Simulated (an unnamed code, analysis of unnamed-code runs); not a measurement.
# A defect in a sheet: V_Cl (site 1) in monolayer YCl3, part 2 of 2

Question: what does V_Cl (site 1) cost in monolayer YCl3, which spin state does it take, and where do its states lie against the vacuum level? Model: a cell of 32 host atoms with 1 Cl taken out, with vacuum above and below.

unnamed code; plane-wave PAW DFT, PBE; supercells relaxed in a periodic cell with vacuum, the primitive cell and the final single points with the Coulomb interaction cut along the normal.

So far. Step 4 (Band edges against the vacuum level): The band edges were searched for over the zone, on the density of this mesh. The valence top lies 8.39 eV and the conduction bottom 3.27 eV below the vacuum level: a gap of 5.12 eV. Step 5 (Relaxing the neutral defect): With the common shift of the atoms taken out, the largest displacement is 0.35 Å, and the sheet with its defect is 0.36 Å thicker than the perfect one.

## (6) Energies and states on the vacuum scale

Single points with the cut-off give energies without the images along the normal, and levels against the vacuum; the images in the plane remain.

The cell differs from the one that the last finished run ended in (c 17.000 → 33.000 Å).

File q0_M1.point.pbe/input.yaml:

```yaml
crystal:
  lattice:
    - [13.95851183, -0.01678431, 0.0]
    - [-6.95366942, 12.10317379, 0.0]
    - [0.0, 0.0, 33.0]
  atoms:
    - { symbol: "Y", position: [0.35434997, 0.01947669, 0.50051225] }
    - { symbol: "Y", position: [0.01949018, 0.35431635, 0.50046496] }
    - { symbol: Cl, position: [0.0022806, 0.00234841, 0.54570113] }
    - { symbol: Cl, position: [0.1904976, 0.37176042, 0.54287072] }
    - { symbol: Cl, position: [0.37213751, 0.190475, 0.54300156] }
    - { symbol: Cl, position: [0.37411968, 0.37390116, 0.44582203] }
    - { symbol: Cl, position: [-0.00628996, 0.1867135, 0.45435717] }
    - { symbol: Cl, position: [0.18679461, -0.00613234, 0.45441108] }
    - { symbol: "Y", position: [0.35362444, 0.51245873, 0.49488417] }
    - { symbol: "Y", position: [0.02088443, 0.85394505, 0.50109768] }
    - { symbol: Cl, position: [-0.00433562, 0.49782415, 0.54655835] }
    - { symbol: Cl, position: [0.18790119, 0.87753821, 0.54693059] }
    - { symbol: Cl, position: [0.38891988, 0.67257145, 0.54729065] }
    - { symbol: Cl, position: [0.37067848, 0.86568052, 0.45783315] }
    - { symbol: Cl, position: [-0.00410837, 0.68411088, 0.45657597] }
    - { symbol: Cl, position: [0.18241946, 0.49340954, 0.45251725] }
    - { symbol: "Y", position: [0.8538247, 0.02083504, 0.50108065] }
    - { symbol: "Y", position: [0.51264227, 0.35359021, 0.49496607] }
    - { symbol: Cl, position: [0.49773475, -0.00456028, 0.54659122] }
    - { symbol: Cl, position: [0.67282277, 0.38900697, 0.54734786] }
    - { symbol: Cl, position: [0.87744199, 0.18790639, 0.54687926] }
    - { symbol: Cl, position: [0.86580417, 0.37087322, 0.4578037] }
    - { symbol: Cl, position: [0.49331047, 0.18236759, 0.45253467] }
    - { symbol: Cl, position: [0.68396367, -0.00421904, 0.45655864] }
    - { symbol: "Y", position: [0.84806625, 0.52016957, 0.50221429] }
    - { symbol: "Y", position: [0.52003679, 0.84790178, 0.50219056] }
    - { symbol: Cl, position: [0.68967059, 0.87536252, 0.5474271] }
    - { symbol: Cl, position: [0.87551635, 0.68979139, 0.54746114] }
    - { symbol: Cl, position: [0.87473529, 0.87473339, 0.45584083] }
    - { symbol: Cl, position: [0.50554079, 0.68656514, 0.45450896] }
    - { symbol: Cl, position: [0.68663823, 0.50574405, 0.45460421] }
  periodic: [true, true, false]
basis:
  ecutwfc: 420
  xc_grid: 2
hamiltonian:
  xc: pbe
kpoints:
  mp_grid: { grid: [1, 1, 1] }
magnetization:
  spin_polarized: true
  initial_magnetization: 1
  spin_locking: { lock_magnetization: hard }
scf:
  occupations: { method: fixed }
  max_iter: 80
output:
  forces: true
  eigenvalues: true
  eigenstates: { localisation: true }
  populations: true
  band_densities: [{ bands: [v1, v1] }, { bands: [c1, c1] }]
  dos: { e_range: [-4, 4], de: 0.05, method: smearing }
  write_density: true
  write_potential: true
  volumetric_format: npy
checkpoint:
  write: "../q0_M1.point.pbe.run"
  compress: false
  write_wavefunctions: false
  write_every: 100000
```

Command:

```
> dft run input.yaml --threads 4 --pin off --max-ram 15073MiB --backend cpu --events-out ev --progress --plain --runs-dir out
```

The job ended after 93 s (4 threads of Arm Neoverse V1, shared host; peak memory 5.8 GiB).

With the cut-off the largest force on the relaxed structure is 0.005 eV/Å, so the structure stays at rest.

States next to the filling edge at the first k-point, on the run's own zero (eigenstates.tsv). The participation number counts the atoms that a state is spread over, of 31; bands count from 0.

```
spin  band  energy (eV)  occupation  participation  largest share on  share
down   118       -8.410        1.00           18.0              Cl24   0.10
down   119       -8.406        1.00           12.0              Cl12   0.15
down   120       -8.398        1.00            9.6               Cl3   0.20
down   121       -8.386        1.00           15.1              Cl19   0.11
down   122       -8.380        1.00           15.3               Cl6   0.15
down   123       -8.357        1.00           16.5               Cl5   0.10
down   124       -3.503        0.00            6.3               Y18   0.27
down   125       -3.223        0.00           15.3               Y25   0.12
down   126       -3.179        0.00           10.2               Y17   0.19
down   127       -3.138        0.00           11.9               Y10   0.17
down   128       -3.124        0.00           12.5                Y1   0.12
  up   119       -8.407        1.00           11.9              Cl12   0.15
  up   120       -8.399        1.00            9.5               Cl3   0.20
  up   121       -8.387        1.00           15.1              Cl11   0.11
  up   122       -8.381        1.00           15.5               Cl6   0.14
  up   123       -8.358        1.00           16.4               Cl5   0.10
  up   124       -4.540        1.00            3.4               Y18   0.38
  up   125       -3.351        0.00            8.8               Y18   0.22
  up   126       -3.182        0.00           10.4               Y17   0.19
  up   127       -3.167        0.00           11.0               Y10   0.18
  up   128       -3.158        0.00           12.2                Y1   0.14
  up   129       -3.156        0.00           12.0                Y9   0.17
```

Under PBE at the zone centre alone, the highest filled state is spin up, spread over 3 of 31 atoms, and the lowest empty one, 1.04 eV above it, is spin down, spread over 6 of 31 atoms.

Löwdin populations of the atoms near the centre, and their excess over far atoms of the same element, which can also hold differences between inequivalent host sites (the log counts sites from 0):

```csv
atom,distance from the centre (Å),electrons,excess
Y18,2.70,10.077,0.101
Y9,2.70,10.077,0.101
Cl13,3.46,7.317,0.010
Cl20,3.46,7.317,0.010
Cl6,3.72,7.288,-0.019
Cl4,3.74,7.311,0.004
Cl5,3.74,7.311,0.004
Cl31,3.96,7.307,0.000
```

The largest moments in the atoms' spheres: Y18 0.12, Y9 0.12, Cl6 0.02, Cl16 0.01, Cl23 0.01, Y2 0.00 μB.

Spin density in the ca plane at fractional y = 0.498, through the centre, with atoms of Y and Cl within 0.45 Å of it.

Ten even steps from '0' (-0.001 e/Å³) to '9' (0.088 e/Å³), each cell a mean:
```
00000000000000000000000000000000000000000000
00000000000000000000000000000000000000000000
00000000000000000000000000000000000000000000
00000000000000000000000000000000000000000000
00000000000000000000000000000000000000000000
00000000000000000000000000000000000000000000
00000000000000000000000000000000000000000000
00000000000000000000000000000000000000000000
00000000000000000000000000000000000000000000
00000000000000000000000000000000000000000000
00000000000000000122221000000000000000000000
00000000000000001345532100000000000000000000
00000000000000001468753100000000000000000000
00000000000000000379852100000000000000000000
00000000000000001035421000000000000000000000
00000000000000001212100000000000000000000000
00000000000000001310000000000000000000000000
00000000000000000100000000000000000000000000
00000000000000000000000000000000000000000000
00000000000000000000000000000000000000000000
00000000000000000000000000000000000000000000
00000000000000000000000000000000000000000000
00000000000000000000000000000000000000000000
00000000000000000000000000000000000000000000
```
Columns run along c (16.0 Å, from fractional 0.30 to 0.79 of the cell), rows up along a (14.0 Å). Atoms in or near the plane, at fractional coordinates: Y at (0.49, 0.35), Cl at (0.55, 0.00), Cl at (0.45, 0.18), Y at (0.50, 0.85), Cl at (0.45, 0.69).

Valence density in the ca plane at fractional y = 0.498, through the centre, with atoms of Y and Cl within 0.45 Å of it. It is the smooth field of the valence electrons, not physical close to the nuclei.

Ten steps, logarithmic in the rise over the least value, from '0' (0.0 e/Å³) to '9' (3.6 e/Å³), each cell a mean:
```
00000000000001121124687776310000000000000000
00000000000012222334566653200000000000000000
00000000000011234788643321000000000000000000
00000000000001136999862100000000000000000000
00000000000011235899852210000000000000000000
00000000000234555555433321000000000000000000
00000000001467887532233321000000000000000000
00000000002478677532222221000000000000000000
00000000001367776421111100000000000000000000
00000000000134443211000000000000000000000000
00000000000001111111110000000000000000000000
00000000000001111112111000000000000000000000
00000000000112222222211000000000000000000000
00000000000122223444321000000000000000000000
00000000000112247898631000000000000000000000
00000000000011258999731100000000000000000000
00000000000012347898632110000000000000000000
00000000001245555544322210000000000000000000
00000000002467886432222110000000000000000000
00000000012577687531111100000000000000000000
00000000001467776421111000000000000000000000
00000000000134443211233321000000000000000000
00000000000001111113467754200000000000000000
00000000000000111124687786310000000000000000
```
Columns run along c (16.0 Å, from fractional 0.30 to 0.79 of the cell), rows up along a (14.0 Å). Atoms in or near the plane, at fractional coordinates: Y at (0.49, 0.35), Cl at (0.55, 0.00), Cl at (0.45, 0.18), Y at (0.50, 0.85), Cl at (0.45, 0.69).

Electrostatic potential energy in the ca plane at fractional y = 0.498, through the centre, with atoms of Y and Cl within 0.45 Å of it. With pseudopotentials it is smooth inside the atoms' cores, unlike the true potential.

Ten even steps from '0' (-43 eV) to '9' (0 eV), each cell a mean:
```
99999999999999999998610027999999999999999999
99999999999999998877776689999999999999999999
99999999999999986311468999999999999999999999
99999999999999873000047899999999999999999999
99999999999999874100158999999999999999999999
99999999999998887655688999999999999999999999
99999999999972126888899999999999999999999999
99999999999840003899999999999999999999999999
99999999999973236899999999999999999999999999
99999999999999889999999999999999999999999999
99999999999999999999999999999999999999999999
99999999999999999999999999999999999999999999
99999999999999999999999999999999999999999999
99999999999999987667889999999999999999999999
99999999999999862001478999999999999999999999
99999999999998750000268999999999999999999999
99999999999999862001478999999999999999999999
99999999999998777667889999999999999999999999
99999999999952126889999999999999999999999999
99999999999820004899999999999999999999999999
99999999999963237999999999999999999999999999
99999999999999899999999999999999999999999999
99999999999999999999875579999999999999999999
99999999999999999999610017999999999999999999
```
Columns run along c (16.0 Å, from fractional 0.30 to 0.79 of the cell; values clipped at the 3rd and 97th percentile), rows up along a (14.0 Å). Atoms in or near the plane, at fractional coordinates: Y at (0.49, 0.35), Cl at (0.55, 0.00), Cl at (0.45, 0.18), Y at (0.50, 0.85), Cl at (0.45, 0.69).

Formation energy from total energies, with Cl (Cl2 molecule) as references:

```csv
total moment (μB),formation energy (eV)
1,4.19
```

At the limits that the elements set: 4.19 eV (Cl-rich) and 1.05 eV (Y-rich); other compounds of these elements are not counted.

Levels in the gap that spread over about a quarter of the atoms at most (wider ones, and those within about 0.1 eV of an edge, are left out):

| spin | occupation | above the perfect sheet's valence top (eV) | atoms it spreads over |
| --- | --- | --- | --- |
| down | 0.00 | 4.88 | 6.3 |
| up | 1.00 | 3.85 | 3.4 |

## (7) Outcome

| Property | Result |
| --- | --- |
| valence top of the perfect sheet below vacuum | 8.39 eV |
| gap of the perfect sheet (PBE) | 5.12 eV |
| largest displacement, common shift taken out | 0.35 Å |
| atoms nearest to the centre | Y 2.70, Y 2.70, Cl 3.46, Cl 3.46, Cl 3.72, Cl 3.74, Cl 3.74 Å |
| formation energy, elements as references (PBE) | 4.19 eV |
| moment of the lowest state among those obtained | 1 μB |
| levels over 0.1 eV inside the gap, on about a quarter of the atoms or fewer | 2 |

Under PBE the neutral defect costs 4.19 eV against the perfect sheet and the elements' reference phases, with the moment held at 1 μB, the only one obtained. 2 localised Kohn–Sham levels lie inside the gap, counting those on about a quarter of the atoms or fewer and clear of the band edges; the highest filled one is 3.85 eV above the valence top; the lowest empty one is 0.23 eV below the conduction bottom. Keep in mind: the images lie 14.0 Å apart in the plane; semilocal functionals make the gap too small and spread bound carriers; Kohn–Sham levels are not transition levels, and excitons, strong in sheets, are left out; the binding of the gas molecule that sets a chemical potential is uncorrected; a free-standing sheet, no substrate.

[Logs are printed without paths, hosts, clocks, repeated set-up lines and the standing remarks that a program may print on its own settings, such as how far it seeks lower states.]

[Hosts, paths, dates, database ids (printed as entryN), source tags and the programs' standing remarks are cut or masked in the printed files.]

[Maps of the electrostatic potential energy from the unnamed code leave out the sawtooth potential of an applied field or a dipole correction, so their vacuum need not be flat.]
